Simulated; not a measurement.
# Direct or indirect: AlP (F-43m)

Space group F-43m (No. 216). a = 5.451 Å, b = 5.451 Å, c = 5.451 Å, α = 90.00°, β = 90.00°, γ = 90.00°
```
atom  site  symmetry       x       y       z
   P    4c      -43m  0.2500  0.2500  0.2500
  Al    4a      -43m  0.0000  0.0000  0.0000
```

Method: PBE, independent particles, without spin-orbit coupling, line width 0.15 eV (Gaussian). The band structure gives a fundamental gap of 1.57 eV. The spectrum of vertical transitions near the edge:

```tsv
E (eV)	Im ε, E ∥ xyz
1.08	0.00
1.26	0.00
1.44	0.00
1.62	0.00
1.80	0.00
1.98	0.00
2.16	0.00
2.34	0.00
2.52	0.00
2.70	0.00
2.88	0.00
3.06	0.00
3.24	0.04
3.42	0.41
3.60	3.02
3.78	9.51
3.96	15.64
4.14	21.55
4.32	29.83
4.50	37.58
```

Question: Is the gap direct or indirect, and about where do vertical transitions set in?

Answer: Indirect, by the band path, whose least direct gap is 3.35 eV. The curves fit this: they stay near zero above 1.57 eV and rise only from about 3.3 eV, though a forbidden direct transition would look alike. Lines are broadened by 0.15 eV, which spreads the edge, and phonons, which would give weak absorption from the fundamental gap up, are left out.

Wall times of the underlying runs (PBE, AlP, 2 atoms, k-mesh 7×7×7, cutoff 420 eV), all on 4 threads of Arm Neoverse V1, shared host:

| run | dense mesh | wall time |
| --- | --- | --- |
| SCF and bands | – | 0.8 s |
| SCF and optical response | 10×10×10 | 4.2 s |

[Logs are printed without paths, hosts, clocks, repeated set-up lines and the standing remarks that a program may print on its own settings, such as how far it seeks lower states.]
